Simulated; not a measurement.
# Dielectric function and optical constants of BiTe3As (model structure), part 3 of 3

What colour and refractive index does BiTe3As (model structure) have at this level of theory? The cell was made here by substitution or stacking, whether or not such a phase is known. It was built so: 1 of the 2 Bi atoms of the cell replaced by As in the R-3m structure of Bi2Te3.

DFT, PBE, plane-wave PAW, default files, scalar-relativistic, independent-particle optical response without local fields.

So far. Step 3 (Ground state and bands): There is a gap, 0.36 eV on the path, so no carriers' term is needed. The cell is left with a pressure of 0.0 GPa and forces up to 0.01 eV/Å after its relaxation.

**4. Spectrum (continued)**

The loss function −Im 1/ε at q → 0 by energy loss; read off at these points:

| energy loss (eV) | E ∥ x or y | E ∥ z |
| --- | --- | --- |
| 0.00 | 0 | 0 |
| 0.50 | 3.4e-4 | 0.00116 |
| 1.00 | 0.00444 | 0.00536 |
| 1.50 | 0.0105 | 0.00885 |
| 2.00 | 0.0146 | 0.0131 |
| 2.50 | 0.0181 | 0.0173 |
| 3.00 | 0.0265 | 0.0230 |
| 3.50 | 0.0369 | 0.0296 |
| 4.00 | 0.0688 | 0.0455 |
| 4.50 | 0.149 | 0.0566 |
| 5.00 | 0.268 | 0.112 |
| 5.50 | 0.320 | 0.349 |
| 6.00 | 0.292 | 0.567 |
| 6.50 | 0.212 | 0.208 |
| 7.00 | 0.196 | 0.173 |
| 7.50 | 0.163 | 0.168 |
| 8.00 | 0.190 | 0.170 |
| 8.50 | 0.218 | 0.196 |
| 9.00 | 0.260 | 0.232 |
| 9.50 | 0.323 | 0.264 |
| 10.00 | 0.390 | 0.318 |
| 10.50 | 0.456 | 0.403 |
| 11.00 | 0.552 | 0.497 |
| 11.50 | 0.664 | 0.602 |
| 12.00 | 0.808 | 0.750 |
| 12.50 | 0.891 | 0.889 |
| 13.00 | 1.11 | 1.13 |
| 13.50 | 1.23 | 1.20 |
| 14.00 | 1.47 | 1.48 |
| 14.50 | 1.45 | 1.53 |
| 15.00 | 1.69 | 1.76 |
| 15.50 | 1.81 | 1.90 |
| 16.00 | 3.66 | 3.19 |
| 16.40 | 4.18 | 4.41 |
| 16.50 | 4.05 | 4.41 |
| 17.00 | 2.88 | 3.33 |
| 17.50 | 2.08 | 2.12 |
| 18.00 | 1.78 | 1.67 |
| 18.50 | 1.32 | 1.24 |
| 19.00 | 1.04 | 1.03 |
| 19.50 | 0.803 | 0.744 |
| 20.00 | 0.664 | 0.631 |
| 20.50 | 0.524 | 0.481 |
| 21.00 | 0.405 | 0.370 |
| 21.50 | 0.316 | 0.307 |
| 22.00 | 0.264 | 0.260 |

Values under 1 per cm are given as 1. Table of absorption coefficient by photon energy:

| photon energy (eV) | E ∥ x or y (1/cm) | E ∥ z (1/cm) |
| --- | --- | --- |
| 0.000 | 1 | 1 |
| 0.500 | 3375 | 9315 |
| 1.000 | 1.9e5 | 1.2e5 |
| 1.500 | 8.2e5 | 5.1e5 |
| 2.000 | 1.3e6 | 1.3e6 |
| 2.500 | 1.4e6 | 1.5e6 |
| 3.000 | 1.2e6 | 1.4e6 |
| 3.500 | 1.1e6 | 1.3e6 |
| 4.000 | 1.0e6 | 1.2e6 |
| 4.500 | 8.8e5 | 1.1e6 |
| 5.000 | 7.9e5 | 9.3e5 |
| 5.500 | 7.8e5 | 6.9e5 |
| 6.000 | 7.5e5 | 4.9e5 |
| 6.500 | 9.8e5 | 6.8e5 |
| 7.000 | 1.1e6 | 1.0e6 |
| 7.500 | 1.5e6 | 1.4e6 |
| 8.000 | 1.5e6 | 1.6e6 |
| 8.500 | 1.5e6 | 1.5e6 |
| 9.000 | 1.4e6 | 1.5e6 |
| 9.500 | 1.3e6 | 1.4e6 |
| 10.000 | 1.3e6 | 1.4e6 |
| 10.500 | 1.2e6 | 1.3e6 |
| 11.000 | 1.2e6 | 1.2e6 |
| 11.500 | 1.1e6 | 1.2e6 |
| 12.000 | 1.1e6 | 1.1e6 |
| 12.500 | 1.1e6 | 1.1e6 |
| 13.000 | 1.0e6 | 1.0e6 |
| 13.500 | 9.9e5 | 1.0e6 |
| 14.000 | 9.3e5 | 9.4e5 |
| 14.500 | 9.6e5 | 9.4e5 |
| 15.000 | 9.3e5 | 9.1e5 |
| 15.500 | 9.4e5 | 9.1e5 |
| 16.000 | 6.5e5 | 7.2e5 |
| 16.500 | 4.8e5 | 5.0e5 |
| 17.000 | 4.0e5 | 3.7e5 |
| 17.500 | 3.7e5 | 3.3e5 |
| 18.000 | 3.5e5 | 3.1e5 |
| 18.500 | 3.0e5 | 2.8e5 |
| 19.000 | 2.7e5 | 2.6e5 |
| 19.500 | 2.4e5 | 2.2e5 |
| 20.000 | 2.2e5 | 2.1e5 |
| 20.500 | 2.0e5 | 1.8e5 |
| 21.000 | 1.7e5 | 1.6e5 |
| 21.500 | 1.5e5 | 1.5e5 |
| 22.000 | 1.4e5 | 1.4e5 |

Refractive index n and extinction k against photon energy:

| photon energy (eV) | n, E ∥ x or y | k, E ∥ x or y | n, E ∥ z | k, E ∥ z |
| --- | --- | --- | --- | --- |
| 0 | 6.73 | 0 | 6.28 | 0 |
| 2 | 4.24 | 6.65 | 5.66 | 6.59 |
| 4 | 0.601 | 2.50 | 0.613 | 2.91 |
| 6 | 1.38 | 1.23 | 1.03 | 0.805 |
| 8 | 0.963 | 1.84 | 1.13 | 1.95 |
| 10 | 0.557 | 1.26 | 0.497 | 1.34 |
| 12 | 0.479 | 0.895 | 0.443 | 0.920 |
| 14 | 0.458 | 0.655 | 0.419 | 0.659 |
| 16 | 0.324 | 0.402 | 0.308 | 0.445 |
| 18 | 0.556 | 0.191 | 0.556 | 0.171 |
| 20 | 0.681 | 0.110 | 0.679 | 0.103 |
| 22 | 0.781 | 0.0637 | 0.783 | 0.0633 |

At chosen wavelengths:

| wavelength (nm) | n xy | k xy | R (%) xy | 1/α xy | n z | k z | R (%) z | 1/α z |
| --- | --- | --- | --- | --- | --- | --- | --- | --- |
| 1550 | 8.16 | 0.691 | 61.3 | 179 nm | 7.07 | 0.656 | 56.9 | 188 nm |
| 1064 | 8.82 | 3.466 | 67.5 | 24 nm | 7.75 | 1.481 | 60.6 | 57 nm |
| 800 | 7.45 | 5.699 | 71.3 | 11 nm | 8.24 | 3.646 | 66.6 | 17 nm |
| 532 | 2.29 | 5.966 | 80.3 | 7.1 nm | 3.13 | 6.413 | 78.5 | 6.6 nm |
| 450 | 1.32 | 4.613 | 80.2 | 7.8 nm | 1.70 | 5.143 | 79.8 | 7.0 nm |
| 365 | 0.72 | 3.398 | 80.2 | 8.5 nm | 0.84 | 3.807 | 81.2 | 7.6 nm |
| 248 | 0.86 | 1.555 | 41.6 | 13 nm | 0.38 | 1.838 | 71.3 | 11 nm |

A polished face would reflect 79 % of daylight and look near white (CIE x = 0.308, y = 0.328 under D65).

The f-sum over the summed bands holds 56.4 of the cell's 78 electrons outside the frozen cores, 50 of which lie in bands more than 12 eV below the Fermi level, whose transitions come at higher energies. Up to 22 eV the strength has a mean oscillator energy of 2.4 eV, well above the main peak, so higher transitions carry much of it.

**5. What came out**

* gap on the path: 0.356 eV
* least direct gap on the path: 0.396 eV
* electronic dielectric constant ε∞, mean over x, y and z (by symmetry where fewer were run) (independent particles): 43.4
* absorption onset, first axis (α over 10⁴ cm⁻¹, or the direct gap if that lies higher): 0.566 eV
* main peak of Im epsilon, first axis: 1.61 eV
* centre of weight of the strongest loss peak in the window, first axis: 16.4 eV
* photocurrent from vertical transitions in a film 500 nm thick on a perfect mirror (two passes), AM1.5G, no front reflection, all carriers collected: 64.5 mA/cm²

**Reading.** At this level (PBE, independent particles) BiTe3As has a mean ε∞ = 43.4 and n = 8.16 at 1550 nm (E ∥ x); absorption sets in near 0.6 eV, and Im ε peaks at 1.6 eV (E ∥ x). The cell grew by 7.5 % in volume. The gap on the path, 0.36 eV, is indirect by a hair: the least direct gap lies 40 meV higher. The absorption coefficient passes 10⁴ cm⁻¹ at 0.57 eV, in the infrared, so it absorbs across the visible. The strongest loss structure up to 22 eV has its centre of weight at 16.4 eV; a free-electron gas of the 56.4 electrons in the f-sum would put its plasmon at 21.9 eV. Distinct maxima of Im ε, read by a parabola through the highest points, lie at 1.61 eV (85) and 7.16 eV (6.0) for E ∥ x or y. The f-sum over the summed bands holds 56.4 of the cell's 78 electrons outside the frozen cores, 50 of which lie in bands more than 12 eV below the Fermi level, whose transitions come at higher energies. Up to 22 eV the strength has a mean oscillator energy of 2.4 eV, well above the main peak, so higher transitions carry much of it. A polished face would reflect 79 % of daylight and look near white (CIE x = 0.308, y = 0.328 under D65). Excitons and phonon-assisted transitions are missing, and so are local fields; PBE gaps are as a rule too small, which pulls the onset down and ε∞ up, while the missing spin-orbit coupling works the other way with such heavy atoms. In the base run ε includes the program's bounded estimate of what the bands above those summed add. Spin-orbit coupling is left out although heavy atoms are present.

Wall times in the study that this comes from, which may hold more runs than are used here (PBE, BiTe3As, 5 atoms, k-mesh 6×6×6, cutoff 420 eV), all on 4 threads of Intel Xeon Platinum 8375C at 2.90GHz (Ice Lake), shared host:

| run | dense mesh | wall time |
| --- | --- | --- |
| cell relaxation | – | 28 s |
| SCF and bands | – | 9.5 s |
| SCF and optical response | 10×10×10 | 4.6 min |

[Hosts, paths, dates, database ids (printed as entryN), source tags and the programs' standing remarks are cut or masked in the printed files.]
